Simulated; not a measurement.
Entries from a set of simulations; values are calculated unless marked as measured.

```
ZnO (zincite, P6_3mc): thermal expansion from first principles
1.0
     3.18745    0.00000    0.00000
    -1.59373    2.76042    0.00000
     0.00000    0.00000    5.15240
Zn O
2 2
Direct
  0.33333 0.66667 0.50028
  0.66667 0.33333 0.00028
  0.66667 0.33333 0.37873
  0.33333 0.66667 0.87873
# method: DFT LDA, scalar-relativistic, plane waves, PAW; PAW set soft_1
# program: unnamed code
# settings of one run: cutoff 487.2 eV, 9×9×6 k-mesh, fixed occupations, search for lower states off, highest temperature 1200 K, 3×3×2 q-mesh, PAW set soft 1
# cost: 4 runs, 2 min in all on 1 × NVIDIA GB200 with 18 threads of Arm Neoverse V2, shared host (the runs of this entry)
# notes: The program’s warnings: phonon interpolation lacks quadrupole term and thermal expansion settings.
# settings of these figures: LDA, 487.2 eV, k 9×9×6, q 3×3×2
# volume expansion coefficient at 298 K: 9.986 1e-6/K
# C_P at 298 K: 19.89 J/mol-atom/K
# entropy at 298 K: 22.01 J/mol-atom/K
# isothermal bulk modulus at 298 K: 153.0 GPa
# Grüneisen parameter at 298 K: 0.5289
# volume at 298 K: 11.42 Å³/atom
# principal linear expansion coefficients at 298 K: 2.356, 3.815, 3.815 1e-6/K
```

[Logs are printed without paths, hosts, clocks, repeated set-up lines and the standing remarks that a program may print on its own settings, such as how far it seeks lower states.]

[Hosts, paths, dates, database ids (printed as entryN), source tags and the programs' standing remarks are cut or masked in the printed files.]

[A step with changed settings may run another functional than the one named; its input shows which.]
